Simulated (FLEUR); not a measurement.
## Magnetic state of CrCl3 from several starts

Does CrCl3 prefer parallel or opposed moments?

Program: FLEUR MaX-R8.1. Level of theory: PBE with U = 3.5 eV on Cr d; all-electron FLAPW, Dirac cores, scalar-relativistic bands. Results are calculated unless marked as measured.

### 1. The structure

It takes space group R-3 (No. 148, trigonal). Conventional cell: a = 5.996 Å, b = 5.996 Å, c = 17.885 Å, α = 90.00°, β = 90.00°, γ = 120.00°. Nearest to Cr lie 6 Cl at 2.35 Å. Cl has 2 Cr at 2.35 Å nearest. Farther neighbours and most contacts between anions are not listed.

Structure file:

```xyz
8
Lattice="2.9981 1.7309 5.9617 -2.9981 1.7309 5.9617 0.0000 -3.4619 5.9617" Properties=species:S:1:pos:R:3 pbc="T T T"
Cr    0.0000    0.0000    5.9642
Cr    0.0000    0.0000   11.9210
Cl    1.9326   -0.1176    7.2973
Cl    1.0681    1.6149   10.5879
Cl   -1.0681   -1.6149    7.2973
Cl    0.8645   -1.7325   10.5879
Cl   -1.9326    0.1176   10.5879
Cl   -0.8645    1.7325    7.2973
```

The cell comes from a database of computed structures and need not be the stable phase.

### 2. Start 1: ferro ++

The parallel start is the test of whether parallel moments hold. A Hubbard U acts on the open shell, since semilocal functionals spread its electrons too much.

inpgen writes inp.xml from crystal.txt; cutoffs, mixing, functional, smearing and local orbitals are then set in the file. The k list default-1 (kpts.xml, not shown) is a Γ-centred 6×6×6 mesh; where the ranks do not divide the number of points, some are split in two of half the weight.

Input file inp.xml:

```
<?xml version="1.0" encoding="UTF-8" standalone="no"?>
<fleurInput fleurInputVersion="0.39">
   <comment>
      CrCl3
   </comment>
   <calculationSetup>
      <cutoffs Kmax="4.39" Gmax="13.2" GmaxXC="13.2" numbands="0"/>
      <scfLoop itmax="120" minDistance="0.0001" maxIterBroyd="15" imix="Anderson" alpha="0.05" precondParam="0.0" spinf="2.0" sdNocoIR="T"/>
      <coreElectrons ctail="T" frcor="F" kcrel="0" coretail_lmax="0"/>
      <xcFunctional name="pbe" relativisticCorrections="F"/>
      <magnetism jspins="2"/>
      <soc l_soc="F" theta="0.0" phi="0.0" spav="F"/>
      <expertModes spex="0" secvar="F"/>
      <geometryOptimization l_f="F" forcealpha="1.0" forcemix="BFGS" epsdisp="0.00001" epsforce="0.00001"/>
      <ldaU l_linMix="F" mixParam="0.05" spinf="1.0"/>
   </calculationSetup>
   <cell>
      <bzIntegration valenceElectrons="70.0" mode="hist" fermiSmearingEnergy="0.00367493">
         <kPointListSelection listName="default-1"/>
         <xi:include xmlns:xi="http://www.w3.org/2001/XInclude" href="kpts.xml"> </xi:include>
      </bzIntegration>
      <xi:include xmlns:xi="http://www.w3.org/2001/XInclude" href="sym.xml"> </xi:include>
      <bulkLattice scale="1.0">
         <bravaisMatrix>
            <row-1>    5.6655029147290117     3.2709796329148428    11.2660490107755340</row-1>
            <row-2>   -5.6655029147290117     3.2709796329148428    11.2660490107755340</row-2>
            <row-3>    0.0000000000000000    -6.5419592658296857    11.2660490107755340</row-3>
         </bravaisMatrix>
      </bulkLattice>
   </cell>
   <atomSpecies>
      <species name="Chromium (3.001" element="Cr" atomicNumber="24">
         <mtSphere radius="2.62" gridPoints="867" logIncrement="0.014"/>
         <atomicCutoffs lmax="10" lnonsphr="8"/>
         <electronConfig flipSpins="F">
            <coreConfig>(1s1/2) (2s1/2) (2p1/2) (2p3/2)</coreConfig>
            <valenceConfig>(3s1/2) (3p1/2) (3p3/2) (4s1/2) (3d3/2) (3d5/2)</valenceConfig>
            <stateOccupation state="(4s1/2)" spinUp="0.5" spinDown="0.5"/>
            <stateOccupation state="(3d3/2)" spinUp="1.0005" spinDown="0.9995"/>
            <stateOccupation state="(3d5/2)" spinUp="3.0" spinDown="0.0"/>
         </electronConfig>
         <energyParameters s="4" p="4" d="3" f="4"/>
         <ldaU l="2" U="3.5" J="0.0" l_amf="F"/>
         <lo type="SCLO" l="0" n="3" eDeriv="0"/>
         <lo type="SCLO" l="1" n="3" eDeriv="0"/>
      </species>
      <species name="Chlorine (Cl)" element="Cl" atomicNumber="17">
         <mtSphere radius="1.71" gridPoints="565" logIncrement="0.02"/>
         <atomicCutoffs lmax="6" lnonsphr="4"/>
         <electronConfig flipSpins="F">
            <coreConfig>(1s1/2) (2s1/2) (2p1/2) (2p3/2)</coreConfig>
            <valenceConfig>(3s1/2) (3p1/2) (3p3/2)</valenceConfig>
            <stateOccupation state="(3p1/2)" spinUp="0.833333" spinDown="0.833333"/>
            <stateOccupation state="(3p3/2)" spinUp="1.666667" spinDown="1.666667"/>
         </electronConfig>
         <energyParameters s="3" p="3" d="3" f="4"/>
      </species>
   </atomSpecies>
   <atomGroups>
      <atomGroup species="Chromium (3.001">
         <relPos label="                   1">.3334694100 .3334694100 .3334694100</relPos>
         <relPos label="                   2">-.3334694100 -.3334694100 -.3334694100</relPos>
         <force calculate="T" relaxXYZ="TTT"/>
      </atomGroup>
      <atomGroup species="Chlorine (Cl)">
         <relPos label="                   3">-.2810078000 .0743753200 .4306540800</relPos>
         <relPos label="                   4">-.0743753200 -.4306540800 .2810078000</relPos>
         <relPos label="                   5">.0743753200 .4306540800 -.2810078000</relPos>
         <relPos label="                   6">-.4306540800 .2810078000 -.0743753200</relPos>
         <relPos label="                   7">.2810078000 -.0743753200 -.4306540800</relPos>
         <relPos label="                   8">.4306540800 -.2810078000 .0743753200</relPos>
         <force calculate="T" relaxXYZ="TTT"/>
      </atomGroup>
   </atomGroups>
   <output dos="F" band="F" slice="F">
      <bandDOS minEnergy="-.5*Htr" maxEnergy="0.5*Htr" sigma="0.015" storeEVData="T"/>
      <plotting iplot="0" polar="F">
         <plot TwoD="T" vec1="  1.0  0.0  0.0" vec2="  0.0  1.0  0.0" vec3="  0.0  0.0  1.0" zero="  0.0  0.0  0.0" file="plot"/>
      </plotting>
      <moessbauerParams electricFieldGradient="F" isomerShift="F" coreHyperfine="F" valenceHyperfine="F"/>
   </output>
</fleurInput>
```

Input file crystal.txt:

```
CrCl3
&input film=F cartesian=F /
2.99805503082  1.73092787909  5.96173639350
-2.99805503082  1.73092787909  5.96173639350
0.00000000000  -3.46185575818  5.96173639350
1.8897261246
1.0 1.0 1.0

8
24 0.33346941000  0.33346941000  0.33346941000 : 3.001
24 0.66653059000  0.66653059000  0.66653059000 : 3.001
17 0.71899220000  0.07437532000  0.43065408000
17 0.92562468000  0.56934592000  0.28100780000
17 0.07437532000  0.43065408000  0.71899220000
17 0.56934592000  0.28100780000  0.92562468000
17 0.28100780000  0.92562468000  0.56934592000
17 0.43065408000  0.71899220000  0.07437532000

&kpt div1=6 div2=6 div3=6 gamma=T /
```

Launch:

```bash
$ OMP_NUM_THREADS=1 inpgen -f crystal.txt > inpgen.log  # inp.xml is then edited as shown
$ OMP_NUM_THREADS=1 mpirun -n 8 fleur_MPI > fleur.log
```

What it wrote:

```text
Welcome to FLEUR        (www.flapw.de)
      MaX-Release 8.1          (www.max-centre.eu)

 ========== k-point set info ==========
 Selected k-point list: default-1
 k-point list type: mesh
 6 x 6 x 6
 Number of k points: 40

 ------------Calculation Setup---------------------------
 Number of MPI-tasks      :            8
 Number of PE/node        :            8
 Number of OMP-threads    :            1
 k-points in parallel     :            8
 pe's per k-point         :            1
 No of k-point loops      :            5
 Eigenvalue solver        :       lapack
 Number of basis functions:         1856
 Approximate size of matrices (H+S) per k-point:         0.051 GB
 --------------------------------------------------------
 no density matrix found ... skipping LDA+U
 Reset of history
 Iteration:     1   Distance:      18.73670570 me/bohr^3
 Iteration:     2   Distance:      16.65232987 me/bohr^3
 Iteration:     3   Distance:      14.43787978 me/bohr^3
 Iteration:     4   Distance:       9.07132350 me/bohr^3
 Iteration:     5   Distance:      11.27501191 me/bohr^3
 Iteration:     6   Distance:       2.25356431 me/bohr^3
 Iteration:     7   Distance:       1.58588055 me/bohr^3
 Iteration:     8   Distance:       1.08959701 me/bohr^3
 Iteration:     9   Distance:       0.40867033 me/bohr^3
 Iteration:    10   Distance:       0.14905087 me/bohr^3
 Iteration:    11   Distance:       0.14856074 me/bohr^3
 Iteration:    12   Distance:       0.08457535 me/bohr^3
 Iteration:    13   Distance:       0.03328512 me/bohr^3
 Iteration:    14   Distance:       0.02473682 me/bohr^3
 Iteration:    15   Distance:       0.01841118 me/bohr^3
 Iteration:    16   Distance:       0.00281715 me/bohr^3
 Iteration:    17   Distance:       0.00260839 me/bohr^3
 Iteration:    18   Distance:       0.00111850 me/bohr^3
 Iteration:    19   Distance:       0.00093940 me/bohr^3
 Iteration:    20   Distance:       0.00022057 me/bohr^3
 Iteration:    21   Distance:       0.00015613 me/bohr^3
 Iteration:    22   Distance:       0.00014679 me/bohr^3
 Iteration:    23   Distance:       0.00005609 me/bohr^3

 ********************************************************************
 Run finished successfully
 Stop message:
   all done
 ********************************************************************

--- out.xml (last complete iteration) ---
<iteration numberForCurrentRun="   23" overallNumber="   23">
         [... left out ...]
         <bandgap value="2.6189868490" units="eV"/>
         <sumValenceSingleParticleEnergies value="-33.6828065220" units="Htr"/>
         <FermiEnergy value="0.0619832318" units="Htr"/>
         <valenceDensity>
            <mtCharges spin="1">
               <mtCharge atomType="1" total="8.1924732" s="1.2075540" p="3.2936972" d="3.6060228" f="0.0631731"/>
               <mtCharge atomType="2" total="1.9745616" s="0.6525509" p="1.3135960" d="0.0077090" f="0.0005963"/>
            </mtCharges>
            <mtCharges spin="2">
               <mtCharge atomType="1" total="5.1140993" s="1.1752849" p="3.2596609" d="0.5911943" f="0.0632497"/>
               <mtCharge atomType="2" total="2.0123677" s="0.6529580" p="1.3543226" d="0.0048044" f="0.0002520"/>
            </mtCharges>
            <spinDependentCharge spin="1" total="38.0000000" interstitial="9.7676843" mtSpheres="28.2323157"/>
            <spinDependentCharge spin="2" total="32.0000000" interstitial="9.6975952" mtSpheres="22.3024048"/>
            <totalCharge value="70.0000000000"/>
         </valenceDensity>
         [... left out ...]
         <allElectronCharges>
            <spinDependentCharge spin="1" total="78.0000000" interstitial="9.7693995" mtSpheres="68.2306005"/>
            <spinDependentCharge spin="2" total="72.0000000" interstitial="9.6993129" mtSpheres="62.3006871"/>
            <totalCharge value="149.9999999688"/>
         </allElectronCharges>
         <magneticMomentsInMTSpheres units="muBohr">
            <globalMagMoment atomType="1" vec="0.00000   0.00000   3.07837"/>
            <localMagMoment atomType="1" vec="0.00000   0.00000   3.07837"/>
            <globalMagMoment atomType="2" vec="0.00000   0.00000  -0.03781"/>
            <localMagMoment atomType="2" vec="0.00000   0.00000  -0.03781"/>
         </magneticMomentsInMTSpheres>
         <moessbauerParams unitsHFF="kG" unitsIS="e/bohr^3" unitsEFG="Htr/bohr^2">
         </moessbauerParams>
         <totalEnergy value="    -4870.9715611832" units="Htr">
            <sumOfEigenvalues value="    -2796.6150852918">
               <coreElectrons value="-2762.9322787698"/>
               <valenceElectrons value="-33.6828065220"/>
            </sumOfEigenvalues>
            <densityCoulombPotentialIntegral value="-7360.6915714840"/>
            <densityEffectivePotentialIntegral value="-7706.1098509478"/>
            <chargeDenXCDenIntegral value="-266.8543722566"/>
            <FockExchangeEnergyValence value="0.0000000000"/>
            <FockExchangeEnergyCore value="0.0000000000"/>
            <atomTypeDependentContributions atomType="1">
               <electronNucleiInteractionDifferentMTs value="2504.4079298573"/>
               <MadelungTerm value="-8.9370287385"/>
            </atomTypeDependentContributions>
            <atomTypeDependentContributions atomType="2">
               <electronNucleiInteractionDifferentMTs value="3236.8365472261"/>
               <MadelungTerm value="-83.4856389144"/>
            </atomTypeDependentContributions>
            <dftUCorrection value="-0.4009758956"/>
            <tkbTimesEntropy value="0.0000000000"/>
            <freeEnergy value="-4870.9715611832"/>
            <extrapolationTo0K value="-4870.9715611832"/>
         </totalEnergy>
         <ldaUDensityMatrix>
            <densityMatrixFor spin="1" atomType="1" uIndex="1" l="2" U="3.50000000" J="0.00000000">
               (+0.76025,+0.00000) (+0.00000,+0.00000) (+0.00000,+0.00000) (+0.27450,-0.00037) (+0.00000,+0.00000)
               (+0.00000,+0.00000) (+0.56606,+0.00000) (+0.00000,+0.00000) (+0.00000,+0.00000) (-0.27450,+0.00037)
               (+0.00000,+0.00000) (+0.00000,+0.00000) (+0.95340,+0.00000) (+0.00000,+0.00000) (+0.00000,+0.00000)
               (+0.27450,+0.00037) (+0.00000,+0.00000) (+0.00000,+0.00000) (+0.56606,+0.00000) (+0.00000,+0.00000)
               (+0.00000,+0.00000) (-0.27450,-0.00037) (+0.00000,+0.00000) (+0.00000,+0.00000) (+0.76025,+0.00000)
            </densityMatrixFor>
            <densityMatrixFor spin="2" atomType="1" uIndex="1" l="2" U="3.50000000" J="0.00000000">
               (+0.10809,+0.00000) (+0.00000,+0.00000) (+0.00000,+0.00000) (-0.08616,+0.00013) (+0.00000,+0.00000)
               (+0.00000,+0.00000) (+0.16651,+0.00000) (+0.00000,+0.00000) (+0.00000,+0.00000) (+0.08616,-0.00013)
               (+0.00000,+0.00000) (+0.00000,+0.00000) (+0.04200,+0.00000) (+0.00000,+0.00000) (+0.00000,+0.00000)
               (-0.08616,-0.00013) (+0.00000,+0.00000) (+0.00000,+0.00000) (+0.16651,+0.00000) (+0.00000,+0.00000)
               (+0.00000,+0.00000) (+0.08616,+0.00013) (+0.00000,+0.00000) (+0.00000,+0.00000) (+0.10809,+0.00000)
            </densityMatrixFor>
         </ldaUDensityMatrix>
         <ldaUDensityMatrixConvergence>
            <distance spin="1" distance="0.000002"/>
            <distance spin="2" distance="0.000002"/>
         </ldaUDensityMatrixConvergence>
         <densityConvergence units="me/bohr^3">
            <chargeDensity spin="1" distance="0.0000312978"/>
            <chargeDensity spin="2" distance="0.0000305430"/>
            <overallChargeDensity distance="0.0000560855"/>
            <spinDensity distance="0.0000260630"/>
         </densityConvergence>
      </iteration>
```

Run time: 7.4 min. Hardware: 8 MPI ranks of Arm Neoverse V2, shared host; peak memory 1.6 GiB.

Spin moment in the muffin-tin sphere by atom:

```tsv
atom	spin moment in the muffin-tin sphere (μB)
Cr1	3.08
Cr2	3.08
Cl3	-0.04
Cl4	-0.04
Cl5	-0.04
Cl6	-0.04
Cl7	-0.04
Cl8	-0.04
```

This step gave:

```yaml
free_energy: -132545.8885 eV
program_s_band_gap_on_this_mesh_in_a_metal_only_a_level_spacing: 2.619 eV
magnetization: 6 μB
final_state: ferromagnetic
```

After 23 cycles the largest moment stands at 3.08 μB.

(Part 1 of 3 ends here.)

[Logs and program files are shortened in this print: banners, set-up blocks, solver, clock and traceback lines can be left out without a mark of their own.]

[Logs are printed without paths, hosts, clocks, repeated set-up lines and the standing remarks that a program may print on its own settings, such as how far it seeks lower states.]

[Hosts, paths, dates, database ids (printed as entryN), source tags and the programs' standing remarks are cut or masked in the printed files.]

[Where a cell is said to come from a database of computed structures, the database is the Materials Project.]
